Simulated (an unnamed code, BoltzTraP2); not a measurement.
**How the level of theory moves the band edges of CdS (Greenockite)**

Which level of theory is worth its cost for the band edges of CdS (Greenockite)?

Main program and level: unnamed code; DFT PBEsol, scalar-relativistic, plane waves, PAW, in the first sound run; inputs show where later runs differ.

The database entry behind the starting cell differs from later determinations by our own check (about 0.35 % long), so it need not match the best structure at ambient conditions.

### 1. Set-up

Symmetry: P6_3mc, No. 186, hexagonal system. The conventional cell has a = 4.150 Å, b = 4.150 Å, c = 6.737 Å, α = 90.00°, β = 90.00°, γ = 120.00°. Nearest to Cd lie 4 S at 2.53 to 2.54 Å. Nearest to S lie 4 Cd at 2.53 to 2.54 Å. Farther neighbours and most contacts between anions are not listed.

### 2. The cell as tabulated

The cell keeps its given size, so that the results do not carry the functional's error in volume. The ions relax in it.

The input, input.yaml:

```yaml
crystal:
  lattice:
    - [4.15, 0.0, 0.0]
    - [-2.075, 3.594005, 0.0]
    - [0.0, 0.0, 6.737]
  atoms:
    - { symbol: Cd, position: [0.333333, 0.666667, 0.0] }
    - { symbol: Cd, position: [0.666667, 0.333333, 0.5] }
    - { symbol: S, position: [0.333333, 0.666667, 0.375] }
    - { symbol: S, position: [0.666667, 0.333333, 0.875] }
kpoints:
  mp_grid: { grid: [9, 9, 4] }
hamiltonian:
  xc: pbesol
scf:
  occupations: { method: gaussian, width: 0.02 }
output:
  forces: true
  stress: true
  eigenvalues: true
  populations: true
relax:
  adjacent_minimum: "off"
  f_tol: 0.001
  max_steps: 60
```

The run is started by

```
dft run input.yaml --threads 4 --pin off --max-ram 9216MiB --backend cpu --events-out ev --progress --plain --runs-dir out
```

Numbers of over 12 decimals in the logs are rounded to 6 here.

What it wrote:

```text
[...]
atoms:
    - { symbol: Cd, position: [0.333333, 0.666667, -0.00103716] }
    - { symbol: Cd, position: [0.666667, 0.333333, 0.498963] }
    - { symbol: S, position: [0.333333, 0.666667, 0.376037] }
    - { symbol: S, position: [0.666667, 0.333333, 0.876037] }
--- Löwdin populations: 4 sites ---
  site symbol       q [e]
     0     Cd     18.7401
     1     Cd     18.7401
     2      S      7.0581
     3      S      7.0581
  spilling = 0.007762 (of n_electrons = 52.000000)
[key lines of the parts left out:]
SCF converged after 3 iterations
Free energy (F): -18140.447759 eV
Fermi energy:    7.153355 eV
P = ⅓ Tr σ = -0.9823 GPa (-9.823 kbar)
```

Wall time 13 s (4 threads of Intel Xeon Platinum 8259CL at 2.50GHz (Skylake/Cascade Lake), shared host); peak memory 0.5 GiB.

Relaxation path:

| step | energy less that of the first step (eV) | largest force component (eV/Å) |
| --- | --- | --- |
| 1 | 0.0000 | 0.0656 |
| 2 | -0.0007 | 0.0277 |
| 3 | -0.0009 | 0.0006 |
| 4 | -0.0009 | 0.0006 |

The run keeps the 12 symmetry operations that it works with, so distortions that break them were not tested.

Numbers from this step:

```
free energy                         : -18140.4478 eV
pressure                            : -0.9823 GPa
energy per atom                     : -4535.1119 eV
volume per atom                     : 25.12 Å³
VBM k                               : 0, 0, 0
CBM k                               : 0, 0, 0
gap on the ground-state mesh        : 1.060 eV
direct gap on the ground-state mesh : 1.060 eV
```

The relaxation ends 0.2 meV an atom lower, with a largest force component of 6.4e-4 eV/Å.

### 3. Curvature at the band edges

Central differences along 13 directions give the curvature at each extremum. Two step lengths are used, which the caption names.

The input, input.yaml:

```yaml
crystal:
  lattice:
    - [4.1499997542, 0.0, 0.0]
    - [-2.0749998771, 3.5940052129, 0.0]
    - [0.0, 0.0, 6.737]
  atoms:
    - { symbol: Cd, position: [0.3333333333, 0.6666666667, -0.0010371556] }
    - { symbol: Cd, position: [0.6666666667, 0.3333333333, 0.4989628444] }
    - { symbol: S, position: [0.3333333333, 0.6666666667, 0.3760371556] }
    - { symbol: S, position: [0.6666666667, 0.3333333333, 0.8760371556] }
kpoints:
  mp_grid: { grid: [9, 9, 4] }
hamiltonian:
  xc: pbesol
scf:
  occupations: { method: gaussian, width: 0.01 }
  n_extra_bands: 10
output:
  eigenvalues: true
  eigenstates:
    kpoints:
      - [0.0, 0.0, 0.0]
      - [0.005283944, -0.002641972, 0.0]
      - [0.0, 0.00457603, 0.0]
      - [0.0, 0.0, 0.008577815]
      - [0.003736312, 0.001367585, 0.0]
      - [0.003736312, -0.005103898, 0.0]
      - [0.003736312, -0.001868156, 0.006065431]
      - [0.003736312, -0.001868156, -0.006065431]
      [... 98 more points cut here ...]
checkpoint:
  read: start.run
  write: ck
  compress: false
  write_wavefunctions: false
  write_every: 100000
```

What it wrote:

```text
Warning: checkpoint.read: basis.xc_grid differs: saved 2, current 1 (points along each axis for each point of the dense box; where the key is left out runs that use forces, runs that use the stress, dielectric runs by a finite field, finite-displacement phonons, runs of phonons.displacement_patterns under a GGA or a meta-GGA, phonons by method: dfpt, dielectric runs by the response, runs on support functions, runs on [...]
[...]
--- Band table (eV; the first three rows and the last of 36) ---
  k-point 0: bands = [... 22 lower, 5.8667, 6.5850, 6.6231, 6.6231, 7.6834, 9.2690, 12.9794, 12.9794, ... 6 higher]
  k-point 1: bands = [... 22 lower, 5.9711, 5.9711, 6.5054, 6.5054, 8.5960, 9.3466, 12.7987, 13.0474, ... 6 higher]
  k-point 2: bands = [... 22 lower, 6.2316, 6.2316, 6.2316, 6.2316, 9.3425, 9.3425, 12.6566, 12.6566, ... 6 higher]
  k-point 35: bands = [... 22 lower, 4.1874, 4.1874, 5.5178, 5.5178, 10.9074, 10.9074, 12.5959, 12.5959, ... 6 higher]
[key lines of the parts left out:]
SCF converged after 2 iterations
Free energy (F): -18140.447809 eV
Fermi energy:    7.153261 eV
```

Run time: 7.7 s. Hardware: 4 threads; peak memory 0.54 GiB.

This step gave:

* energy per atom: -4535.1120 eV
* gap: 1.060 eV
* least direct gap at the extrema: 1.060 eV

Principal masses from central differences at 0.008 and 0.03 1/Å; none where several bands meet, where no mass tensor could be fitted or where the gap at the point is too small for a parabola. Band extrema:

| band | point | k1 | k2 | k3 | valleys in the zone | degeneracy | E - E_VBM (eV) | direct gap there (eV) | m1 (m_e) | m2 (m_e) | m3 (m_e) | DOS mass of one valley (m_e) | conductivity mass (m_e) | non-parabolicity (1/eV) |
| --- | --- | --- | --- | --- | --- | --- | --- | --- | --- | --- | --- | --- | --- | --- |
| conduction | Γ | 0 | 0 | 0 | 1 | 1 | 1.06 | 1.06 | 0.111 | 0.119 | 0.119 | 0.116 | 0.116 | 0.89 |
| valence | Γ | 0 | 0 | 0 | 1 | 2 | 0 | 1.06 | - | - | - | - | - | - |

The refined gap is 1.060 eV, within a few meV of the value on the ground-state mesh.

### 4. Ground state, LDA

This step: DFT LDA, scalar-relativistic, plane waves, PAW (unnamed code).

input.yaml, the sections that differ from step 3:

```yaml
hamiltonian:
  xc: lda
scf:
  occupations: { method: gaussian, width: 0.01 }
output:
  forces: true
  stress: true
  eigenvalues: true
  populations: true
# crystal, kpoints: as in step 3
# checkpoint: removed
```

What it wrote:

```text
[...]
Crystal: 4 atoms, lattice volume = 100.483 Å³
Basis set: ecut = 420 eV, 1973 PW (Γ)
Bands: 32, of which v1, the nominal top of the filled ones, is band 26 counted from 1 (25 counted from 0)
Symmetry: 12 space group operations
[...]
k-points: 36 of 324 (time reversal used)
[...]
k-point 2: bands = [... 22 lower, 6.0522, 6.0522, 6.0522, 6.0522, 9.0437, 9.0437, 12.3884, 12.3884, ... 2 higher]
  k-point 35: bands = [... 22 lower, 3.9900, 3.9900, 5.3347, 5.3347, 10.6258, 10.6258, 12.3339, 12.3339, ... 2 higher]
--- Löwdin populations: 4 sites ---
  site symbol       q [e]
     0     Cd     18.7554
     1     Cd     18.7554
     2      S      7.0373
     3      S      7.0373
  spilling = 0.007973 (of n_electrons = 52.000000)
[key lines of the parts left out:]
SCF converged after 7 iterations
Free energy (F): -17977.241880 eV
Fermi energy:    6.904764 eV
P = ⅓ Tr σ = -3.1233 GPa (-31.233 kbar)
```

It took 2.8 s on 4 threads; peak memory 0.47 GiB.

Numbers from this step:

```
free energy                         : -17977.2419 eV
pressure                            : -3.123 GPa
energy per atom                     : -4494.3105 eV
gap on the ground-state mesh        : 0.9159 eV
direct gap on the ground-state mesh : 0.9159 eV
```

For the gap on the ground-state mesh, step 3 gave 1.06 eV; this run, with LDA and other band count, gives 0.916 eV.

### 5. Effective masses, LDA

Against step 3, at the same geometry, the functional changes.

input.yaml, the sections that differ from step 4:

```yaml
scf:
  occupations: { method: gaussian, width: 0.01 }
  n_extra_bands: 10
output:
  eigenvalues: true
  eigenstates:
    kpoints:
      - [0.0, 0.0, 0.0]
      - [0.005283944, -0.002641972, 0.0]
      - [0.0, 0.00457603, 0.0]
      - [0.0, 0.0, 0.008577815]
      - [0.003736312, 0.001367585, 0.0]
      - [0.003736312, -0.005103898, 0.0]
      - [0.003736312, -0.001868156, 0.006065431]
      - [0.003736312, -0.001868156, -0.006065431]
      [... 98 more points cut here ...]
checkpoint:
  read: start.run
  write: ck
  compress: false
  write_wavefunctions: false
  write_every: 100000
# crystal, kpoints, hamiltonian: as in step 4
```

Total energies of two functionals don't compare.

What it wrote:

```text
[...]
Crystal: 4 atoms, lattice volume = 100.483 Å³
Basis set: ecut = 420 eV, 1973 PW (Γ)
Bands: 36, of which v1, the nominal top of the filled ones, is band 26 counted from 1 (25 counted from 0)
Symmetry: 12 space group operations
[...]
k-points: 36 of 324 (time reversal used)
[...]
--- Band table (eV; the first three rows and the last of 36) ---
  k-point 0: bands = [... 22 lower, 5.6853, 6.4073, 6.4468, 6.4468, 7.3627, 8.9681, 12.7155, 12.7155, ... 6 higher]
  k-point 1: bands = [... 22 lower, 5.7902, 5.7902, 6.3280, 6.3280, 8.3055, 9.0453, 12.5348, 12.7881, ... 6 higher]
  k-point 2: bands = [... 22 lower, 6.0522, 6.0522, 6.0522, 6.0522, 9.0437, 9.0437, 12.3883, 12.3883, ... 6 higher]
  k-point 35: bands = [... 22 lower, 3.9900, 3.9900, 5.3347, 5.3347, 10.6258, 10.6258, 12.3339, 12.3339, ... 6 higher]
[key lines of the parts left out:]
SCF converged after 2 iterations
Free energy (F): -17977.241880 eV
Fermi energy:    6.904752 eV
```

The job ended after 7.4 s (4 threads; peak memory 0.55 GiB).

Numbers from this step:

* gap: 0.9159 eV
* least direct gap at the extrema: 0.9159 eV

Principal masses from central differences at 0.008 and 0.03 1/Å; none where several bands meet, where no mass tensor could be fitted or where the gap at the point is too small for a parabola. Band extrema:

| band | point | k1 | k2 | k3 | valleys in the zone | degeneracy | E - E_VBM (eV) | direct gap there (eV) | m1 (m_e) | m2 (m_e) | m3 (m_e) | DOS mass of one valley (m_e) | conductivity mass (m_e) | non-parabolicity (1/eV) |
| --- | --- | --- | --- | --- | --- | --- | --- | --- | --- | --- | --- | --- | --- | --- |
| conduction | Γ | 0 | 0 | 0 | 1 | 1 | 0.9159 | 0.9159 | 0.0988 | 0.104 | 0.104 | 0.103 | 0.103 | 1 |
| valence | Γ | 0 | 0 | 0 | 1 | 2 | 0 | 0.9159 | - | - | - | - | - | - |

The gap goes from 1.06 eV at the first level to 0.92 eV.

### 6. Ground state, PBE

The same cell under PBE, so that only the level of theory changes.

This step: DFT PBE, scalar-relativistic, plane waves, PAW (unnamed code).

input.yaml, the sections that differ from step 5:

```yaml
hamiltonian:
  xc: pbe
scf:
  occupations: { method: gaussian, width: 0.01 }
output:
  forces: true
  stress: true
  eigenvalues: true
  populations: true
# crystal, kpoints: as in step 5
# checkpoint: removed
```

What it wrote:

```text
[...]
Crystal: 4 atoms, lattice volume = 100.483 Å³
Basis set: ecut = 420 eV, 1973 PW (Γ), exchange–correlation on 60×60×96 points (8 copies of the dense FFT grid, shifted against one another)
Bands: 32, of which v1, the nominal top of the filled ones, is band 26 counted from 1 (25 counted from 0)
Symmetry: 12 space group operations
[...]
k-points: 36 of 324 (time reversal used)
[...]
k-point 2: bands = [... 22 lower, 6.3444, 6.3444, 6.3444, 6.3444, 9.5640, 9.5640, 12.8910, 12.8910, ... 2 higher]
  k-point 35: bands = [... 22 lower, 4.3442, 4.3442, 5.6405, 5.6405, 11.1230, 11.1230, 12.8438, 12.8438, ... 2 higher]
--- Löwdin populations: 4 sites ---
  site symbol       q [e]
     0     Cd     18.7277
     1     Cd     18.7277
     2      S      7.0803
     3      S      7.0803
  spilling = 0.007387 (of n_electrons = 52.000000)
[key lines of the parts left out:]
SCF converged after 6 iterations
Free energy (F): -18315.639399 eV
Fermi energy:    7.329137 eV
P = ⅓ Tr σ = 2.0682 GPa (20.682 kbar)
```

Run time: 2.8 s. Hardware: 4 threads; peak memory 0.48 GiB; 10 s of CPU time.

This step gave:

| Quantity | Value |
| --- | --- |
| free energy | -18315.6394 eV |
| pressure | 2.068 GPa |
| energy per atom | -4578.9098 eV |
| gap on the ground-state mesh | 1.200 eV |
| direct gap on the ground-state mesh | 1.200 eV |

Against step 4 (now PBE), the gap on the ground-state mesh goes from 0.916 to 1.20 eV.

### 7. Effective masses, PBE

Against step 5, at the same geometry, the functional changes.

input.yaml, the sections that differ from step 6:

```yaml
scf:
  occupations: { method: gaussian, width: 0.01 }
  n_extra_bands: 10
output:
  eigenvalues: true
  eigenstates:
    kpoints:
      - [0.0, 0.0, 0.0]
      - [0.005283944, -0.002641972, 0.0]
      - [0.0, 0.00457603, 0.0]
      - [0.0, 0.0, 0.008577815]
      - [0.003736312, 0.001367585, 0.0]
      - [0.003736312, -0.005103898, 0.0]
      - [0.003736312, -0.001868156, 0.006065431]
      - [0.003736312, -0.001868156, -0.006065431]
      [... 98 more points cut here ...]
checkpoint:
  read: start.run
  write: ck
  compress: false
  write_wavefunctions: false
  write_every: 100000
# crystal, kpoints, hamiltonian: as in step 6
```

What it wrote:

```text
[...]
Crystal: 4 atoms, lattice volume = 100.483 Å³
Basis set: ecut = 420 eV, 1973 PW (Γ)
Bands: 36, of which v1, the nominal top of the filled ones, is band 26 counted from 1 (25 counted from 0)
Symmetry: 12 space group operations
[...]
k-points: 36 of 324 (time reversal used)
[...]
--- Band table (eV; the first three rows and the last of 36) ---
  k-point 0: bands = [... 22 lower, 5.9853, 6.6920, 6.7289, 6.7289, 7.9293, 9.5009, 13.1894, 13.1894, ... 6 higher]
  k-point 1: bands = [... 22 lower, 6.0881, 6.0881, 6.6134, 6.6134, 8.8104, 9.5769, 13.0252, 13.2574, ... 6 higher]
  k-point 2: bands = [... 22 lower, 6.3444, 6.3444, 6.3444, 6.3444, 9.5640, 9.5640, 12.8910, 12.8910, ... 6 higher]
  k-point 35: bands = [... 22 lower, 4.3442, 4.3442, 5.6404, 5.6404, 11.1230, 11.1230, 12.8438, 12.8438, ... 6 higher]
[key lines of the parts left out:]
SCF converged after 2 iterations
Free energy (F): -18315.639445 eV
Fermi energy:    7.329144 eV
```

Elapsed: 7.6 s, on 4 threads; peak memory 0.55 GiB; 29 s of CPU time.

This step gave:

| Quantity | Value |
| --- | --- |
| energy per atom | -4578.9099 eV |
| gap | 1.200 eV |
| least direct gap at the extrema | 1.200 eV |

Principal masses from central differences at 0.008 and 0.03 1/Å; none where several bands meet, where no mass tensor could be fitted or where the gap at the point is too small for a parabola. Band extrema:

| band | point | k1 | k2 | k3 | valleys in the zone | degeneracy | E - E_VBM (eV) | direct gap there (eV) | m1 (m_e) | m2 (m_e) | m3 (m_e) | DOS mass of one valley (m_e) | conductivity mass (m_e) | non-parabolicity (1/eV) |
| --- | --- | --- | --- | --- | --- | --- | --- | --- | --- | --- | --- | --- | --- | --- |
| conduction | Γ | 0 | 0 | 0 | 1 | 1 | 1.2 | 1.2 | 0.124 | 0.132 | 0.132 | 0.129 | 0.129 | - |
| valence | Γ | 0 | 0 | 0 | 1 | 2 | 0 | 1.2 | - | - | - | - | - | - |

The gap goes from 1.06 eV at the first level to 1.20 eV.

### 8. Ground state, r2SCAN

The same cell under r2SCAN, with the cutoff that its files recommend.

This step: DFT r2SCAN, scalar-relativistic, plane waves, PAW (unnamed code).

input.yaml, the sections that differ from step 7:

```yaml
hamiltonian:
  xc: r2scan
scf:
  occupations: { method: gaussian, width: 0.01 }
output:
  forces: true
  stress: true
  eigenvalues: true
  populations: true
# crystal, kpoints: as in step 7
# checkpoint: removed
```

What it wrote:

```text
[...]
Crystal: 4 atoms, lattice volume = 100.483 Å³
Basis set: ecut = 500 eV, 2539 PW (Γ), exchange–correlation on 128×128×200 points (64 copies of the dense FFT grid, shifted against one another)
Bands: 32, of which v1, the nominal top of the filled ones, is band 26 counted from 1 (25 counted from 0)
Symmetry: 12 space group operations
[...]
k-point 2: bands = [... 22 lower, 6.0709, 6.0709, 6.0709, 6.0709, 9.7557, 9.7557, 13.0810, 13.0810, ... 2 higher]
  k-point 35: bands = [... 22 lower, 4.0212, 4.0212, 5.3500, 5.3500, 11.3436, 11.3436, 12.8802, 12.8802, ... 2 higher]
--- Löwdin populations: 4 sites ---
  site symbol       q [e]
     0     Cd     18.6924
     1     Cd     18.6924
     2      S      7.1247
     3      S      7.1247
  spilling = 0.007031 (of n_electrons = 52.000000)
[key lines of the parts left out:]
SCF converged after 7 iterations
Free energy (F): -18351.229426 eV
Fermi energy:    7.291531 eV
P = ⅓ Tr σ = 0.6814 GPa (6.814 kbar)
```

Elapsed: 6.5 s, on 4 threads; peak memory 0.67 GiB; 24 s of CPU time.

This step gave:

| Item | Value |
| --- | --- |
| free energy | -18351.2294 eV |
| pressure | 0.6814 GPa |
| energy per atom | -4587.8074 eV |
| gap on the ground-state mesh | 1.662 eV |
| direct gap on the ground-state mesh | 1.662 eV |

Against step 6 (now r2SCAN and cutoff 500 eV), the gap on the ground-state mesh goes from 1.20 to 1.66 eV and the pressure goes from 2.07 GPa to 0.681 GPa. The first move goes the expected way: in the generalised Kohn-Sham scheme the meta-GGA's τ-dependent potential widens gaps.

### 9. Curvature at the band edges, r2SCAN

Against step 7, at the same geometry, the functional and the cutoff change.

input.yaml, the sections that differ from step 8:

```yaml
scf:
  occupations: { method: gaussian, width: 0.01 }
  n_extra_bands: 10
output:
  eigenvalues: true
  eigenstates:
    kpoints:
      - [0.0, 0.0, 0.0]
      - [0.005283944, -0.002641972, 0.0]
      - [0.0, 0.00457603, 0.0]
      - [0.0, 0.0, 0.008577815]
      - [0.003736312, 0.001367585, 0.0]
      - [0.003736312, -0.005103898, 0.0]
      - [0.003736312, -0.001868156, 0.006065431]
      - [0.003736312, -0.001868156, -0.006065431]
      [... 98 more points cut here ...]
checkpoint:
  read: start.run
  write: ck
  compress: false
  write_wavefunctions: false
  write_every: 100000
# crystal, kpoints, hamiltonian: as in step 8
```

The cutoff isn't typed and follows the default for these files.

What it wrote:

```text
[...]
Crystal: 4 atoms, lattice volume = 100.483 Å³
Basis set: ecut = 500 eV, 2539 PW (Γ), exchange–correlation on 128×128×200 points (64 copies of the dense FFT grid, shifted against one another)
Bands: 36, of which v1, the nominal top of the filled ones, is band 26 counted from 1 (25 counted from 0)
Symmetry: 12 space group operations
[...]
k-points: 36 of 324 (time reversal used)
[...]
--- Band table (eV; the first three rows and the last of 36) ---
  k-point 0: bands = [... 22 lower, 5.7045, 6.4229, 6.4608, 6.4608, 8.1223, 9.6999, 13.4433, 13.4433, ... 6 higher]
  k-point 1: bands = [... 22 lower, 5.8096, 5.8096, 6.3439, 6.3439, 8.9603, 9.7788, 13.2618, 13.5028, ... 6 higher]
  k-point 2: bands = [... 22 lower, 6.0709, 6.0709, 6.0709, 6.0709, 9.7557, 9.7557, 13.0810, 13.0810, ... 6 higher]
  k-point 35: bands = [... 22 lower, 4.0212, 4.0212, 5.3500, 5.3500, 11.3436, 11.3436, 12.8802, 12.8802, ... 6 higher]
[key lines of the parts left out:]
SCF converged after 2 iterations
Free energy (F): -18351.229426 eV
Fermi energy:    7.291533 eV
```

Elapsed: 14 s, on 4 threads; peak memory 0.74 GiB; 53 s of CPU time.

This step gave:

* gap: 1.661 eV
* least direct gap at the extrema: 1.661 eV

Principal masses from central differences at 0.008 and 0.03 1/Å; none where several bands meet, where no mass tensor could be fitted or where the gap at the point is too small for a parabola. Band extrema:

| band | point | k1 | k2 | k3 | valleys in the zone | degeneracy | E - E_VBM (eV) | direct gap there (eV) | m1 (m_e) | m2 (m_e) | m3 (m_e) | DOS mass of one valley (m_e) | conductivity mass (m_e) | non-parabolicity (1/eV) |
| --- | --- | --- | --- | --- | --- | --- | --- | --- | --- | --- | --- | --- | --- | --- |
| conduction | Γ | 0 | 0 | 0 | 1 | 1 | 1.661 | 1.661 | 0.15 | 0.161 | 0.161 | 0.158 | 0.158 | - |
| valence | Γ | 0 | 0 | 0 | 1 | 2 | 0 | 1.661 | - | - | - | - | - | - |

The gap goes from 1.06 eV at the first level to 1.66 eV.

[end of part 1 of 2]

[Launcher and loader lines and one remark on files are left out of these logs.]

[Logs are printed without paths, hosts, clocks, repeated set-up lines and the standing remarks that a program may print on its own settings, such as how far it seeks lower states.]

[Hosts, paths, dates, database ids (printed as entryN), source tags and the programs' standing remarks are cut or masked in the printed files.]
